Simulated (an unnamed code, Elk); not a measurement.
# HfS2 (model structure) sheet: optical absorption

Aim: how much light one layer of HfS2 (model structure) absorbs, and at which energies. The cell was made here by substitution or stacking, whether or not such a phase is known. The cell is first relaxed with the unnamed code.

Program: Elk 11.2.3 (patched build). Level of theory: DFT, PBE, all-electron APW+lo, Dirac cores, scalar-relativistic bands, independent-particle optical response without local fields. Results are calculated unless marked as measured.

Report form: the programs' logs are mostly left out.

## (1) The starting structure

The cell holds 3 atoms: 1 Hf and 2 S. Its edges and angles: a = 3.549 Å, b = 3.549 Å, c = 29.615 Å, α = 90.0°, β = 90.0°, γ = 60.0°. All Ti replaced by Hf in a single layer of TiS2. Vacuum lies along c. The height across the vacuum is the one that the program set for its solve, not the one typed.

## (2) Relaxation

The structure was built or cut out here, so it is relaxed before any spectrum is computed.

This step: DFT, PBE, plane-wave PAW, default files, scalar-relativistic, relaxation (unnamed code).

File input.yaml:

```yaml
crystal:
  lattice:
    - [3.5494547569, 1.8e-09, 0.0]
    - [1.77486281, 3.0738397936, 0.0]
    - [0.0, 0.0, 18.80506101]
  atoms:
    - { symbol: Hf, position: [0.0, 0.0, 0.50008804] }
    - { symbol: S, position: [0.33278501, 0.33278501, 0.57730387] }
    - { symbol: S, position: [0.66604039, 0.66604039, 0.42269613] }
  periodic: [true, true, false]
kpoints:
  mp_grid: { grid: [7, 7, 1] }
scf:
  occupations: { method: fermi_dirac, width: 0.05 }
hamiltonian:
  xc: pbe
output:
  forces: true
  stress: true
relax:
  f_tol: 0.02
  max_steps: 50
  cell: {}
```

Started as:

```sh
> dft run input.yaml --threads 4 --pin off --max-ram 8192MiB --backend cpu --events-out ev --progress --plain --runs-dir out
```

Wall time 15 s (4 threads of Arm Neoverse V2, shared host); peak memory 0.66 GiB; 45 s of CPU time.

With the open boundary the program solves in a cell lengthened to 29.6 Å along the normal; volumes below are of that cell.

The steps of the relaxation:

```
step  energy less that of the first step (eV)  largest force component (eV/Å)  volume (Å³)
   1                                   0.0000                          0.5073       323.11
   2                                  -0.0725                          0.2185       341.36
   3                                  -0.0741                          0.1222       345.08
   4                                  -0.0766                          0.0078       342.40
  5*                                  -0.0772                          0.0075       342.40
```

Relaxation steps marked * repeat the geometry before them on a plane-wave basis chosen anew for their cell, so energy and pressure can jump there.

The run keeps the 2 symmetry operations that it works with, so distortions that break them were not tested.

```
cell as run  before  after  change
      a (Å)   3.549  3.654  +2.9 %
      b (Å)   3.549  3.654  +2.9 %
```

Final coordinates:

```
Hf S
1.0
     3.65383   -0.00008    0.00000
     1.82699    3.16427    0.00000
     0.00000    0.00000   29.61482
Hf S
1 2
Direct
  0.99967 0.99967 0.31751
  0.33291 0.33291 0.36629
  0.66625 0.66625 0.26874
```

The relaxation ends with a largest force component of 0.0075 eV/Å.

## (3) Ground state

The self-consistent density comes first; it also tells whether there is a gap, which decides the occupations and the need for a Drude term.

This step: DFT, PBE, all-electron APW+lo, Dirac cores, scalar-relativistic bands, ground state (Elk 11.2.3 (patched build)).

The cell differs from the one that the last finished run ended in (c 29.615 → 18.805 Å).

File elk.in:

```
tasks
  0
  120

xctype
  20

nempty
  30

lorbcnd
  .true.

rgkmax
  7.0

swidth
  0.0018375

maxscl
  100

epsengy
  1e-05

sppath
  './'

avec
  6.904740849594 -0.000152105698 0.000000000000
  3.452502152196 5.979604929448 0.000000000000
  0.000000000000 0.000000000000 35.536415065778

atoms
  2
  'Hf.in'
  1
  0.999665981400 0.999665981400 0.500000000000   0.000 0.000 0.000
  'S.in'
  2
  0.332999314733 0.332999314733 0.576812532700   0.000 0.000 0.000
  0.666332648067 0.666332648067 0.423187467300   0.000 0.000 0.000

ngridk
  18 18 1
```

Started as:

```sh
> OMP_NUM_THREADS=4 elk
```

This step gave:

```
total energy           : -15896 Ha
Fermi energy           : -2.399 eV
DOS at the Fermi level : 2.61e-6 states/eV/cell
gap on the k-mesh      : 1.315 eV
direct gap on the mesh : 2.082 eV
```

There is a gap, 1.32 eV on this mesh (points off the mesh can give less), so no carriers' term is needed.

## (4) Independent particles

The spectrum is a sum over vertical transitions between filled and empty bands at the fixed density, so many empty bands are needed.

This step: DFT, PBE, all-electron APW+lo, Dirac cores, scalar-relativistic bands, independent-particle optical response without local fields (Elk 11.2.3 (patched build)).

elk.in, as its differences from that of step 3:

```diff
@@ -1,4 +1,7 @@
 tasks
-  0
-  120
+  121
+
+optcomp
+  1 1
+  3 3
 
@@ -17,9 +20,7 @@
 swidth
-  0.0018375
+  0.0036749
 
-maxscl
-  100
-
-epsengy
-  1e-05
+wplot
+  400 100 0
+  0.0 0.55124
```

Started as:

```sh
> OMP_NUM_THREADS=4 elk
```

Read-outs, printed or worked out from the files:

```
static polarisability along x : 4.494 Å
strongest absorbance peak     : 6.126 eV
peak absorbance               : 16.47 %
```

The absorbance of the free sheet, E ∥ x has structure finer than the step of the table below, so its rows give means over 0.5 eV, whole bins alone (the curve runs from 0 to 15.0 eV). Peaks (eV: height): 2.77: 15.5, 3.41: 7.16, 5.36: 14.7, 6.11: 16.4, 9.79: 11.4, 13.20: 8.26.

Values under the direct gap are tails of Lorentzian lines. Absorbance of the free sheet, E ∥ x against photon energy; means over each step:

```
photon energy (eV)  absorbance of the free sheet, E ∥ x (%)
               0.5                                   0.0155
               1.0                                   0.0749
               1.5                                    0.291
               2.0                                     2.50
               2.5                                     12.9
               3.0                                     8.62
               3.5                                     5.09
               4.0                                     3.78
               4.5                                     5.46
               5.0                                     7.32
               5.5                                     14.1
               6.0                                     14.4
               6.5                                     14.5
               7.0                                     13.7
               7.5                                     10.8
               8.0                                     9.94
               8.5                                     9.56
               9.0                                     10.1
               9.5                                     9.40
              10.0                                     10.2
              10.5                                     7.78
              11.0                                     6.42
              11.5                                     6.14
              12.0                                     6.78
              12.5                                     6.99
              13.0                                     7.25
              13.5                                     7.17
              14.0                                     6.48
              14.5                                     5.54
```

The Im polarisability per area, E ∥ x has structure finer than the step of the table below, so its rows give means over 0.5 eV, whole bins alone (the curve runs from 0 to 15.0 eV). Peaks (eV: height): 2.55: 10.9, 5.36: 5.11, 6.11: 5.10.

Values under the direct gap are tails of Lorentzian lines. Im polarisability per area, E ∥ x against photon energy; means over each step:

```
photon energy (eV)  Im polarisability per area, E ∥ x (Å)
               0.5                                 0.0444
               1.0                                  0.114
               1.5                                  0.297
               2.0                                   1.96
               2.5                                   9.33
               3.0                                   5.19
               3.5                                   2.45
               4.0                                   1.54
               4.5                                   2.02
               5.0                                   2.49
               5.5                                   4.74
               6.0                                   4.45
               6.5                                   4.15
               7.0                                   3.57
               7.5                                   2.56
               8.0                                   2.18
               8.5                                   1.96
               9.0                                   1.98
               9.5                                   1.72
              10.0                                   1.80
              10.5                                   1.27
              11.0                                  0.984
              11.5                                  0.894
              12.0                                  0.954
              12.5                                  0.948
              13.0                                  0.947
              13.5                                  0.902
              14.0                                  0.780
              14.5                                  0.637
```

Re polarisability per area, E ∥ x against photon energy:

photon energy (eV), Re polarisability per area, E ∥ x (Å) and a bar from the least value:
```
      0.0        4.5 ###################
      0.5        4.6 ###################
      1.0        5.0 ####################
      1.5        5.8 #######################
      2.0        8.5 ##############################
      2.5        6.2 ########################
      3.0       -2.2 
      3.5       -0.7 ####
      4.0        1.6 ###########
      4.5        2.5 #############
      5.0        3.5 ################
      5.5        1.6 ###########
      6.0        1.6 ###########
      6.5       -0.6 #####
      7.0       -0.8 ####
      7.5       -1.4 ##
      8.0       -1.0 ###
      8.5       -0.7 ####
      9.0       -1.0 ###
      9.5       -0.9 ####
     10.0       -1.3 ###
     10.5       -1.4 ##
     11.0       -1.1 ###
     11.5       -0.8 ####
     12.0       -0.7 ####
     12.5       -0.8 ####
     13.0       -0.6 ####
     13.5       -0.8 ####
     14.0       -0.8 ####
     14.5       -0.9 ####
```

## (5) Outcome

| Quantity | Value |
| --- | --- |
| static polarisability along x | 4.49 Å |
| strongest absorbance peak | 6.13 eV |
| peak absorbance | 16.5 % |

What this shows: At this level (PBE, independent particles) the HfS2 sheet has a static in-plane polarisability of 4.49 Å and absorbs 6.6 % of green light at normal incidence. In the base run the highest peak of the absorbance is 16.5 % of normally incident light, at 6.13 eV (E ∥ x, up to 15 eV). On the mesh the gap is 1.32 eV and the least direct gap 2.08 eV, so on this mesh the band edges lie at different points. Excitons and phonon-assisted transitions are missing, and so are local fields; PBE gaps are as a rule too small, which pulls the onset down and the polarisability up. Spin-orbit coupling is left out although heavy atoms are present. The sum runs over mesh points, so small or evenly spaced maxima can still be ripples of the mesh. In the base run the cell is 18.8 Å high, and the in-plane polarisability is (ε − 1) times that height over 4π; a run in another cell uses its own height. Besides steps told in other documents, this task had 3 steps that ran out of time; those not told in a step above aren't shown.

[Machine, clock and banner lines and Python warnings are left out of the logs.]

[Logs are printed without paths, hosts, clocks, repeated set-up lines and the standing remarks that a program may print on its own settings, such as how far it seeks lower states.]

[Hosts, paths, dates, database ids (printed as entryN), source tags and the programs' standing remarks are cut or masked in the printed files.]
